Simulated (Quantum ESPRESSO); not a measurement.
# Monolayer T-HfS2: surface electronic structure, part 3 of 6

Wanted: the bands by layer, the work function or ionisation potential, and valence spectra of monolayer T-HfS2.

Quantum ESPRESSO 7.5; DFT, PBEsol, plane waves, ultrasoft GBRV pseudopotentials, scalar-relativistic (the session's first sound run).

So far, gap on the k-mesh (eV): step 2 (relaxing the atoms) 1.30; step 3 (self-consistent run) 1.31.

### 5. Bands by layer

The bands are solved at chosen points on the fixed potential, and their plane-wave coefficients give each state's share by layer.

Contents of bands.in:

```
&control
  calculation = 'bands'
  prefix = 'pes'
  outdir = './tmp'
  pseudo_dir = './pp'
  verbosity = 'high'
/
&system
  ibrav = 0
  nat = 3
  ntyp = 2
  ecutwfc = 40.0
  ecutrho = 200.0
  occupations = 'smearing'
  nbnd = 20
  smearing = 'fd'
  degauss = 0.00147
/
&electrons
  conv_thr = 1.8e-08
  mixing_beta = 0.3
  electron_maxstep = 120
  mixing_mode = 'local-TF'
  diago_full_acc = .true.
/
ATOMIC_SPECIES
S 32.0600 s_pbesol_v1.4.uspp.F.UPF
Hf 178.4900 hf_pbesol_v1.uspp.F.UPF
CELL_PARAMETERS angstrom
 3.639663910 0.000000000 0.000000000
 -1.819831950 3.152039930 0.000000000
 0.000000000 0.000000000 17.858804400
ATOMIC_POSITIONS crystal
S 0.333333330 0.666666670 0.579537570
Hf 0.000000000 0.000000000 0.500000000
S 0.666666670 0.333333330 0.420462430
K_POINTS crystal
48
 0.33333333 0.33333333 0.00000000 1
 0.31666667 0.31666667 0.00000000 1
 0.30000000 0.30000000 0.00000000 1
 0.28333333 0.28333333 0.00000000 1
 0.26666667 0.26666667 0.00000000 1
 0.25000000 0.25000000 0.00000000 1
 ! [... 40 more points ...]
 0.36666667 0.26666667 0.00000000 1
 0.35000000 0.30000000 0.00000000 1
```

The run is started by

```sh
$ OMP_NUM_THREADS=1 mpirun -n 4 pw.x -nk 4 -in bands.in > bands.out
```

Log:

```text
[banner, memory and clock lines left out]
Program PWSCF v.7.5 starts

          URL

     Atomic positions and unit cell read from directory:
     ./tmp/pes.save/

     Message from routine setup:
     using ibrav=0 with symmetry is DISCOURAGED, use correct ibrav instead

     G-vector sticks info

     bravais-lattice index     =            0
     lattice parameter (alat)  =       6.8780  a.u.
     unit-cell volume          =    1382.6173 (a.u.)^3
     number of atoms/cell      =            3
     number of atomic types    =            2
     number of electrons       =        24.00
     number of Kohn-Sham states=           20
     kinetic-energy cutoff     =      40.0000  Ry
     charge density cutoff     =     200.0000  Ry
     Exchange-correlation= SLA  PW   PSX  PSC
                           (   1   4  10   8   0   0   0)

     celldm(1)=   6.877968  celldm(2)=   0.000000  celldm(3)=   0.000000
     celldm(4)=   0.000000  celldm(5)=   0.000000  celldm(6)=   0.000000

     crystal axes: (cart. coord. in units of alat)
               a(1) = (   1.000000   0.000000   0.000000 )
               a(2) = (  -0.500000   0.866025   0.000000 )
               a(3) = (   0.000000   0.000000   4.906718 )

     reciprocal axes: (cart. coord. in units 2 pi/alat)
               b(1) = (  1.000000  0.577351 -0.000000 )
               b(2) = (  0.000000  1.154701  0.000000 )
               b(3) = (  0.000000 -0.000000  0.203802 )

     PseudoPot. # 1 for S  read from file:
     ./pp/s_pbesol_v1.4.uspp.F.UPF
     Pseudo is Ultrasoft + core correction, Zval =  6.0
     Generated by new atomic code, or converted to UPF format
     Using radial grid of  907 points,  6 beta functions with:
                l(1) =   0
                l(2) =   0
                l(3) =   1
                l(4) =   1
                l(5) =   2
                l(6) =   2
     Q(r) pseudized with  8 coefficients,  rinner =    1.300   1.300   1.300
                                                       1.300   1.300

     PseudoPot. # 2 for Hf read from file:
     ./pp/hf_pbesol_v1.uspp.F.UPF
     Pseudo is Ultrasoft + core correction, Zval = 12.0
     Generated by new atomic code, or converted to UPF format
     Using radial grid of  921 points,  8 beta functions with:
                l(1) =   0
                l(2) =   0
                l(3) =   0
                l(4) =   1
                l(5) =   1
                l(6) =   2
                l(7) =   2
                l(8) =   3
     Q(r) pseudized with  6 coefficients,  rinner =    1.200   1.200   1.200
                                                       1.200   1.200   1.200
                                                       1.200

     atomic species   valence    mass     pseudopotential
     S                 6.00    32.06000     S ( 1.00)
     Hf               12.00   178.49000     Hf( 1.00)

     12 Sym. Ops., with inversion, found

                                    s                        frac. trans.

      isym =  1     identity

 cryst.   s( 1) = (     1          0          0      )
                  (     0          1          0      )
                  (     0          0          1      )

 cart.    s( 1) = (  1.0000000 -0.0000000  0.0000000 )
                  (  0.0000000  1.0000000  0.0000000 )
                  (  0.0000000  0.0000000  1.0000000 )

      isym =  2     180 deg rotation - cart. axis [1,0,0]

 cryst.   s( 2) = (     1          0          0      )
                  (    -1         -1          0      )
                  (     0          0         -1      )

 cart.    s( 2) = (  1.0000000 -0.0000000  0.0000000 )
                  (  0.0000000 -1.0000000  0.0000000 )
                  (  0.0000000  0.0000000 -1.0000000 )

      isym =  3     120 deg rotation - cryst. axis [0,0,1]

 cryst.   s( 3) = (     0          1          0      )
                  (    -1         -1          0      )
                  (     0          0          1      )

 cart.    s( 3) = ( -0.5000000 -0.8660258  0.0000000 )
                  (  0.8660250 -0.5000000  0.0000000 )
                  (  0.0000000  0.0000000  1.0000000 )

      isym =  4     120 deg rotation - cryst. axis [0,0,-1]

 cryst.   s( 4) = (    -1         -1          0      )
                  (     1          0          0      )
                  (     0          0          1      )

 cart.    s( 4) = ( -0.5000000  0.8660258  0.0000000 )
                  ( -0.8660250 -0.5000000  0.0000000 )
                  (  0.0000000  0.0000000  1.0000000 )

      isym =  5     180 deg rotation - cryst. axis [0,1,0]

 cryst.   s( 5) = (    -1         -1          0      )
[...]
cart.    s( 5) = ( -0.5000000 -0.8660258  0.0000000 )
[...]
isym =  6     180 deg rotation - cryst. axis [1,1,0]

 cryst.   s( 6) = (     0          1          0      )
[...]
cart.    s( 6) = ( -0.5000000  0.8660258  0.0000000 )
[...]
isym =  7     inversion

 cryst.   s( 7) = (    -1          0          0      )
[...]
cart.    s( 7) = ( -1.0000000  0.0000000  0.0000000 )
[...]
isym =  8     inv. 180 deg rotation - cart. axis [1,0,0]

 cryst.   s( 8) = (    -1          0          0      )
[...]
cart.    s( 8) = ( -1.0000000  0.0000000  0.0000000 )
[...]
isym =  9     inv. 120 deg rotation - cryst. axis [0,0,1]

 cryst.   s( 9) = (     0         -1          0      )
[...]
cart.    s( 9) = (  0.5000000  0.8660258  0.0000000 )
[...]
isym = 10     inv. 120 deg rotation - cryst. axis [0,0,-1]

 cryst.   s(10) = (     1          1          0      )
[...]
cart.    s(10) = (  0.5000000 -0.8660258  0.0000000 )
[...]
isym = 11     inv. 180 deg rotation - cryst. axis [0,1,0]

 cryst.   s(11) = (     1          1          0      )
                  (     0         -1          0      )
                  (     0          0          1      )

 cart.    s(11) = (  0.5000000  0.8660258  0.0000000 )
                  (  0.8660250 -0.5000000  0.0000000 )
                  (  0.0000000  0.0000000  1.0000000 )

      isym = 12     inv. 180 deg rotation - cryst. axis [1,1,0]

 cryst.   s(12) = (     0         -1          0      )
                  (    -1          0          0      )
                  (     0          0          1      )

 cart.    s(12) = (  0.5000000 -0.8660258  0.0000000 )
                  ( -0.8660250 -0.5000000  0.0000000 )
                  (  0.0000000  0.0000000  1.0000000 )

   Cartesian axes

     site n.     atom                  positions (alat units)
[...]
k(    8) = (   0.2166667   0.3752779   0.0000000), wk =   0.0416667
        k(    9) = (   0.2000000   0.3464103   0.0000000), wk =   0.0416667
        k(   10) = (   0.1833333   0.3175428   0.0000000), wk =   0.0416667
        k(   11) = (   0.1666667   0.2886753   0.0000000), wk =   0.0416667
        k(   12) = (   0.1500000   0.2598077   0.0000000), wk =   0.0416667
        k(   13) = (   0.1333333   0.2309402   0.0000000), wk =   0.0416667
        k(   14) = (   0.1166667   0.2020727   0.0000000), wk =   0.0416667
        k(   15) = (   0.1000000   0.1732052   0.0000000), wk =   0.0416667
        k(   16) = (   0.0833333   0.1443376   0.0000000), wk =   0.0416667
[...]
cryst. coord.
[...]
k(   41) = (   0.4666667   0.0666667   0.0000000), wk =   0.0416667
        k(   42) = (   0.4500000   0.1000000   0.0000000), wk =   0.0416667
        k(   43) = (   0.4333333   0.1333333   0.0000000), wk =   0.0416667
        k(   44) = (   0.4166667   0.1666667   0.0000000), wk =   0.0416667
        k(   45) = (   0.4000000   0.2000000   0.0000000), wk =   0.0416667
        k(   46) = (   0.3833333   0.2333333   0.0000000), wk =   0.0416667
        k(   47) = (   0.3666667   0.2666667   0.0000000), wk =   0.0416667
        k(   48) = (   0.3500000   0.3000000   0.0000000), wk =   0.0416667

     Dense  grid:    66079 G-vectors     FFT dimensions: (  32,  32, 160)

     Smooth grid:    47145 G-vectors     FFT dimensions: (  27,  27, 135)

     Dynamical RAM for                 wfc:       1.80 MB

     Dynamical RAM for     wfc (w. buffer):       1.80 MB

     Dynamical RAM for           str. fact:       2.02 MB

     Dynamical RAM for           local pot:       0.00 MB

     Dynamical RAM for          nlocal pot:       5.59 MB

     Dynamical RAM for                qrad:       5.45 MB

     Dynamical RAM for          rho,v,vnew:       6.77 MB

     Dynamical RAM for           G-vectors:       4.14 MB

     Dynamical RAM for          h,s,v(r/c):       0.07 MB

     Dynamical RAM for          <psi|beta>:       0.02 MB

     Dynamical RAM for                 psi:       3.61 MB

     Dynamical RAM for                hpsi:       3.61 MB

     Dynamical RAM for                spsi:       3.61 MB

     Dynamical RAM for      wfcinit/wfcrot:       3.61 MB

     Dynamical RAM for           addusdens:      96.54 MB

     Check: negative core charge=   -0.000015

     The potential is recalculated from file :
     ./tmp/pes.save/charge-density

     negative rho (up, down):  1.107E-01 0.000E+00
     Starting wfcs are   21 randomized atomic wfcs

     Band Structure Calculation
     Davidson diagonalization with overlap

     Computing kpt #:     1  of    12 on this pool

     Computing kpt #:     2  of    12 on this pool

     Computing kpt #:     3  of    12 on this pool

     Computing kpt #:     4  of    12 on this pool

     Computing kpt #:     5  of    12 on this pool

     Computing kpt #:     6  of    12 on this pool

     Computing kpt #:     7  of    12 on this pool

     Computing kpt #:     8  of    12 on this pool

     Computing kpt #:     9  of    12 on this pool

     Computing kpt #:    10  of    12 on this pool

     Computing kpt #:    11  of    12 on this pool

     Computing kpt #:    12  of    12 on this pool

     ethr =  7.50E-11,  avg # of iterations = 64.3

     End of band structure calculation

          k = 0.3333 0.5774 0.0000 (  5907 PWs)   bands (ev):

   -63.8244 -32.5320 -32.5320 -32.4690 -13.3569 -13.3569  -5.7875  -5.4710
    -5.4710  -3.8160  -3.8160  -3.7477   0.7016   1.6666   1.6666   3.9706
     3.9706   6.0320   7.0030   7.1952

          k = 0.3167 0.5485 0.0000 (  5899 PWs)   bands (ev):

   -63.8244 -32.5412 -32.5216 -32.4691 -13.3788 -13.3421  -5.8567  -5.4747
    -5.3720  -3.8890  -3.8272  -3.6660   0.6927   1.5736   1.7623   3.7886
     4.1771   6.0229   6.7999   7.0824

          k = 0.3000 0.5196 0.0000 (  5911 PWs)   bands (ev):

   -63.8245 -32.5485 -32.5112 -32.4696 -13.3985 -13.3449  -5.9538  -5.4713
    -5.2027  -3.9748  -3.8625  -3.5493   0.6774   1.4728   1.8562   3.6343
     4.4018   6.0013   6.5289   6.8786

          k = 0.2833 0.4907 0.0000 (  5907 PWs)   bands (ev):

   -63.8247 -32.5533 -32.5007 -32.4704 -13.4155 -13.3679  -6.0180  -5.4644
    -5.0264  -4.0407  -3.9228  -3.4227   0.6624   1.3674   1.9320   3.5169
     4.6181   5.9717   6.2650   6.6341

          k = 0.2667 0.4619 0.0000 (  5923 PWs)   bands (ev):

   -63.8249 -32.5554 -32.4904 -32.4716 -13.4292 -13.4121  -6.0377  -5.4580
    -4.8597  -4.0777  -4.0055  -3.2886   0.6445   1.2601   1.9897   3.4307
     4.7799   5.9259   6.0406   6.3854

          k = 0.2500 0.4330 0.0000 (  5937 PWs)   bands (ev):

   -63.8252 -32.5548 -32.4811 -32.4723 -13.4774 -13.4394  -6.0110  -5.4549
    -4.7139  -4.1033  -4.0798  -3.1489   0.6168   1.1528   2.0411   3.3565
     4.8148   5.8182   5.9025   6.1786

          k = 0.2333 0.4041 0.0000 (  5939 PWs)   bands (ev):

   -63.8256 -32.5511 -32.4777 -32.4680 -13.5622 -13.4459  -5.9401  -5.4555
    -4.6051  -4.2000  -4.0443  -3.0065   0.5764   1.0476   2.0980   3.2750
     4.6848   5.5958   5.8414   6.0754

          k = 0.2167 0.3753 0.0000 (  5929 PWs)   bands (ev):

   -63.8260 -32.5446 -32.4794 -32.4592 -13.6637 -13.4487  -5.8311  -5.4577
    -4.5668  -4.2574  -3.9719  -2.8651   0.5270   0.9464   2.1588   3.1817
     4.4460   5.3183   5.7461   6.0280

          k = 0.2000 0.3464 0.0000 (  5921 PWs)   bands (ev):

[...]
4.1639   5.0368   5.5622   5.9465

          k = 0.1833 0.3175 0.0000 (  5925 PWs)   bands (ev):

[...]
3.8753   4.7674   5.3271   5.7661

          k = 0.1667 0.2887 0.0000 (  5891 PWs)   bands (ev):

[...]
3.6032   4.5154   5.0796   5.5414

          k = 0.1500 0.2598 0.0000 (  5895 PWs)   bands (ev):

[...]
3.3659   4.2831   4.8392   5.3058

          k = 0.1333 0.2309 0.0000 (  5893 PWs)   bands (ev):

[...]
3.2281   4.0719   4.6146   5.0676

          k = 0.1167 0.2021 0.0000 (  5873 PWs)   bands (ev):

[...]
3.3333   3.8839   4.4095   4.8293

          k = 0.1000 0.1732 0.0000 (  5857 PWs)   bands (ev):

[...]
3.4246   3.7284   4.2254   4.5940

          k = 0.0833 0.1443 0.0000 (  5843 PWs)   bands (ev):

[...]
3.4399   3.6590   4.0633   4.3695

[...]
k = 0.4667 0.3464 0.0000 (  5926 PWs)   bands (ev):

[...]
4.5517   4.6131   5.5169   6.5316

          k = 0.4500 0.3753 0.0000 (  5897 PWs)   bands (ev):

[...]
4.6047   4.8277   5.5394   6.7282

          k = 0.4333 0.4041 0.0000 (  5919 PWs)   bands (ev):

[...]
4.6508   5.0895   5.5850   6.9429

          k = 0.4167 0.4330 0.0000 (  5899 PWs)   bands (ev):

[...]
4.6603   5.3879   5.6645   7.0015

          k = 0.4000 0.4619 0.0000 (  5901 PWs)   bands (ev):

   -63.8247 -32.5681 -32.4843 -32.4707 -13.5211 -13.2642  -6.3438  -5.3421
    -4.6585  -4.1430  -3.8870  -3.3936   0.3144   1.7086   1.8989   3.6334
     4.6117   5.7127   5.7737   7.0111

          k = 0.3833 0.4907 0.0000 (  5911 PWs)   bands (ev):

   -63.8246 -32.5601 -32.4967 -32.4701 -13.4723 -13.2865  -6.1928  -5.3927
    -4.9150  -4.0648  -3.8727  -3.4731   0.4874   1.6256   1.8629   3.6272
     4.5033   5.8865   6.0551   7.0537

          k = 0.3667 0.5196 0.0000 (  5909 PWs)   bands (ev):

   -63.8245 -32.5514 -32.5092 -32.4695 -13.4260 -13.3100  -6.0311  -5.4312
    -5.1626  -3.9800  -3.8468  -3.5673   0.6149   1.5821   1.8137   3.6836
     4.3478   5.9725   6.4062   7.1279

          k = 0.3500 0.5485 0.0000 (  5903 PWs)   bands (ev):

   -63.8244 -32.5419 -32.5211 -32.4691 -13.3862 -13.3337  -5.8737  -5.4571
    -5.3723  -3.8891  -3.8247  -3.6692   0.6839   1.5973   1.7479   3.8013
     4.1636   6.0190   6.7527   7.1963

     XML data file, pseudopotentials, collected wavefunctions

                                        0.00s GPU  (     862 calls)
```

It took 24 s on 4 MPI ranks of Arm Neoverse V2, shared host; 96 s of CPU time.

A(k,E), total over k along the path and E. Zero: valence-band maximum.

Ten even steps from '0' (0.02 eV⁻¹) to '9' (3.19 eV⁻¹), each cell a mean:
```
011233466665556543310000000000
001122211111111111111222211100
444332332100000112456666666554
444321112321112345421100011244
334455443334444432000000000133
111123345676666421000000012211
000000000112221223332222231000
000000000000000000011222100000
000000000001210000000000000000
000000122246774322100000000000
000123334785447655543222110000
234321243311111322245666754332
986545443100000132112222356789
224676543333433346767777777522
244333444555455543444444443442
864456665321112355532111112358
233321111233333211133100011332
000000000000000000001233332100
000000000000000000000001000000
000000000000000000000000000000
000000000000000000000000000000
000000000000000000000000000000
```
Columns: k along the path (Å⁻¹) from 0 to 2.72; rows upwards: E (eV) from -7.22 to 5.32.

A(k,E), top over k along the path and E. Zero: valence-band maximum.

Values in eV⁻¹, 12 rows by 16 columns, each cell a mean:
```
0.04 0.08 0.16 0.24 0.31 0.33 0.29 0.32 0.28 0.21 0.09 0.04 0.03 0.03 0.05 0.04
0.18 0.11 0.08 0.11 0.15 0.10 0.06 0.07 0.14 0.20 0.17 0.09 0.05 0.07 0.12 0.18
0.11 0.18 0.24 0.24 0.22 0.24 0.22 0.24 0.19 0.09 0.03 0.02 0.02 0.03 0.10 0.11
0.02 0.03 0.04 0.06 0.08 0.12 0.14 0.13 0.12 0.14 0.14 0.13 0.13 0.15 0.07 0.02
0.02 0.02 0.03 0.04 0.05 0.08 0.18 0.12 0.06 0.05 0.05 0.06 0.06 0.03 0.02 0.02
0.05 0.07 0.20 0.27 0.38 0.61 0.59 0.64 0.50 0.40 0.30 0.17 0.14 0.09 0.06 0.05
0.59 0.46 0.32 0.33 0.35 0.17 0.11 0.12 0.27 0.21 0.29 0.44 0.47 0.51 0.51 0.59
0.26 0.48 0.51 0.42 0.29 0.28 0.29 0.29 0.27 0.42 0.46 0.49 0.53 0.51 0.49 0.26
0.55 0.40 0.40 0.39 0.34 0.25 0.19 0.21 0.30 0.36 0.33 0.21 0.16 0.20 0.29 0.54
0.08 0.10 0.06 0.04 0.04 0.06 0.09 0.08 0.05 0.04 0.09 0.19 0.19 0.20 0.18 0.08
0.02 0.02 0.01 0.01 0.01 0.01 0.01 0.01 0.01 0.01 0.01 0.02 0.03 0.03 0.02 0.02
0.01 0.01 0.01 0.01 0.01 0.01 0.01 0.01 0.01 0.01 0.01 0.01 0.01 0.01 0.01 0.01
```
Columns: k along the path (Å⁻¹) from 0 to 2.72; rows upwards: E (eV) from -7.22 to 5.32.

A(k,E), middle over k along the path and E. Zero: valence-band maximum.

Ten even steps from '0' (0.01 eV⁻¹) to '9' (1.48 eV⁻¹), each cell a mean:
```
001222344321112222210000000000
011223211000000011112334321110
555543331000000012368999999765
554321112210001235532111112345
444444433222222332100000000134
111122345667666421000000002211
000000000012321122222111121000
000000000000000000001111100000
000000000000000000000000000000
000000000011111000000000000000
000001001221112111111000000000
111100011100000000011222221111
433211111000000010000111122334
111232222222222222333333333211
111112222333333322221111111111
322233443211111234321000001123
111110000122222110111000000111
000000000000000000000111111000
000000000000000000000000000000
000000000000000000000000000000
000000000000000000000000000000
000000000000000000000000000000
```
Columns: k along the path (Å⁻¹) from 0 to 2.72; rows upwards: E (eV) from -7.22 to 5.32.

Peaks of A(k,E) at the labelled points: for each region the eleven nearest the zero at most, each over 6 % of that point's highest, and the highest may be left out; weight and spread sum the levels within three half widths or 0.3 eV, so near peaks share levels. Peaks of the spectral function, the first 40 of 50 rows:

| point | weight on | E (eV) | A (1/eV) | weight near the peak | rms spread of levels (eV) |
| --- | --- | --- | --- | --- | --- |
| K | total | -3.48 | 3.718 | 3 | 0.149 |
| K | total | -1.78 | 4.725 | 3 | 0.032 |
| K | total | 2.72 | 1.749 | 1 | 0 |
| K | total | 3.68 | 3.282 | 2 | 0 |
| K | top | -3.48 | 0.961 | 0.787 | 0.151 |
| K | top | -1.78 | 1.431 | 0.913 | 0.033 |
| K | top | 2.72 | 0.177 | 0.097 | 0 |
| K | top | 3.68 | 0.412 | 0.25 | 0 |
| K | middle | -3.46 | 0.732 | 0.567 | 0.144 |
| K | middle | -1.8 | 0.973 | 0.607 | 0.02 |
| K | middle | 2.72 | 0.919 | 0.528 | 0 |
| K | middle | 3.68 | 1.772 | 1.085 | 0 |
| Γ | total | -4.04 | 1.682 | 1 | 0 |
| Γ | total | -2.7 | 3.265 | 2 | 0 |
| Γ | total | -0.82 | 1.836 | 1 | 0 |
| Γ | total | 0 | 3.339 | 2 | 0 |
| Γ | total | 2.04 | 3.34 | 2 | 0 |
| Γ | total | 2.86 | 1.835 | 1 | 0 |
| Γ | total | 5.1 | 2.109 | 2 | 0.29 |
| Γ | top | -4.04 | 0.426 | 0.256 | 0 |
| Γ | top | -2.7 | 0.618 | 0.374 | 0 |
| Γ | top | -0.82 | 0.511 | 0.275 | 0 |
| Γ | top | 0 | 1.142 | 0.696 | 0 |
| Γ | top | 2.04 | 0.303 | 0.165 | 0 |
| Γ | top | 2.86 | 0.397 | 0.229 | 0 |
| Γ | top | 5.1 | 0.538 | 0.539 | 0.29 |
| Γ | middle | -4.04 | 0.619 | 0.372 | 0 |
| Γ | middle | -2.7 | 1.072 | 0.661 | 0 |
| Γ | middle | -0.82 | 0.309 | 0.173 | 0 |
| Γ | middle | 0 | 0.211 | 0.107 | 0 |
| Γ | middle | 2.04 | 1.673 | 1.034 | 0 |
| Γ | middle | 2.86 | 0.435 | 0.209 | 0 |
| M | total | -4.78 | 1.643 | 1 | 0 |
| M | total | -3 | 1.93 | 2 | 0.29 |
| M | total | -2.34 | 2.855 | 2 | 0.093 |
| M | total | -1.16 | 2.888 | 2 | 0.079 |
| M | total | 1.32 | 1.645 | 1 | 0 |
| M | total | 4.1 | 3.224 | 2 | 0.003 |
| M | top | -4.78 | 0.401 | 0.243 | 0 |
| M | top | -3 | 0.589 | 0.565 | 0.288 |

States with weight above 0.08 nearest the zero at K of the zone, within the window kept, -4.8 to 5.4 eV (levels that the program groups as degenerate share a row):

| E (eV) | weight, total | weight, top | weight, middle |
| --- | --- | --- | --- |
| -3.78 | 1.00 | 0.28 | 0.17 |
| -3.46 | 2.00 | 0.51 | 0.40 |
| -1.81 | 2.00 | 0.55 | 0.55 |
| -1.74 | 1.00 | 0.36 | 0.06 |
| 2.71 | 1.00 | 0.10 | 0.53 |
| 3.68 | 2.00 | 0.25 | 1.08 |

States with weight above 0.08 nearest the zero at Γ of the zone, within the window kept, -4.8 to 5.4 eV (levels that the program groups as degenerate share a row):

| E (eV) | weight, total | weight, top | weight, middle |
| --- | --- | --- | --- |
| -4.05 | 1.00 | 0.26 | 0.37 |
| -2.70 | 2.00 | 0.37 | 0.66 |
| -0.83 | 1.00 | 0.28 | 0.17 |
| 0.00 | 2.00 | 0.70 | 0.11 |
| 2.03 | 2.00 | 0.17 | 1.03 |
| 2.86 | 1.00 | 0.23 | 0.21 |
| 5.07 | 1.00 | 0.26 | 0.05 |

States with weight above 0.08 nearest the zero at M of the zone, within the window kept, -4.8 to 5.4 eV (levels that the program groups as degenerate share a row):

| E (eV) | weight, total | weight, top | weight, middle |
| --- | --- | --- | --- |
| -4.79 | 1.00 | 0.24 | 0.24 |
| -3.01 | 1.00 | 0.32 | 0.15 |
| -2.43 | 1.00 | 0.25 | 0.17 |
| -2.25 | 1.00 | 0.27 | 0.28 |
| -1.24 | 1.00 | 0.30 | 0.20 |
| -1.08 | 1.00 | 0.31 | 0.12 |
| 1.31 | 1.00 | 0.20 | 0.30 |
| 4.10 | 1.00 | 0.02 | 0.80 |
| 4.10 | 1.00 | 0.04 | 0.69 |

[end of part 3 of 6]

[Logs are printed without paths, hosts, clocks, repeated set-up lines and the standing remarks that a program may print on its own settings, such as how far it seeks lower states.]

[Hosts, paths, dates, database ids (printed as entryN), source tags and the programs' standing remarks are cut or masked in the printed files.]

[Maps of the electrostatic potential energy from the unnamed code leave out the sawtooth potential of an applied field or a dipole correction, so their vacuum need not be flat; work functions include it.]
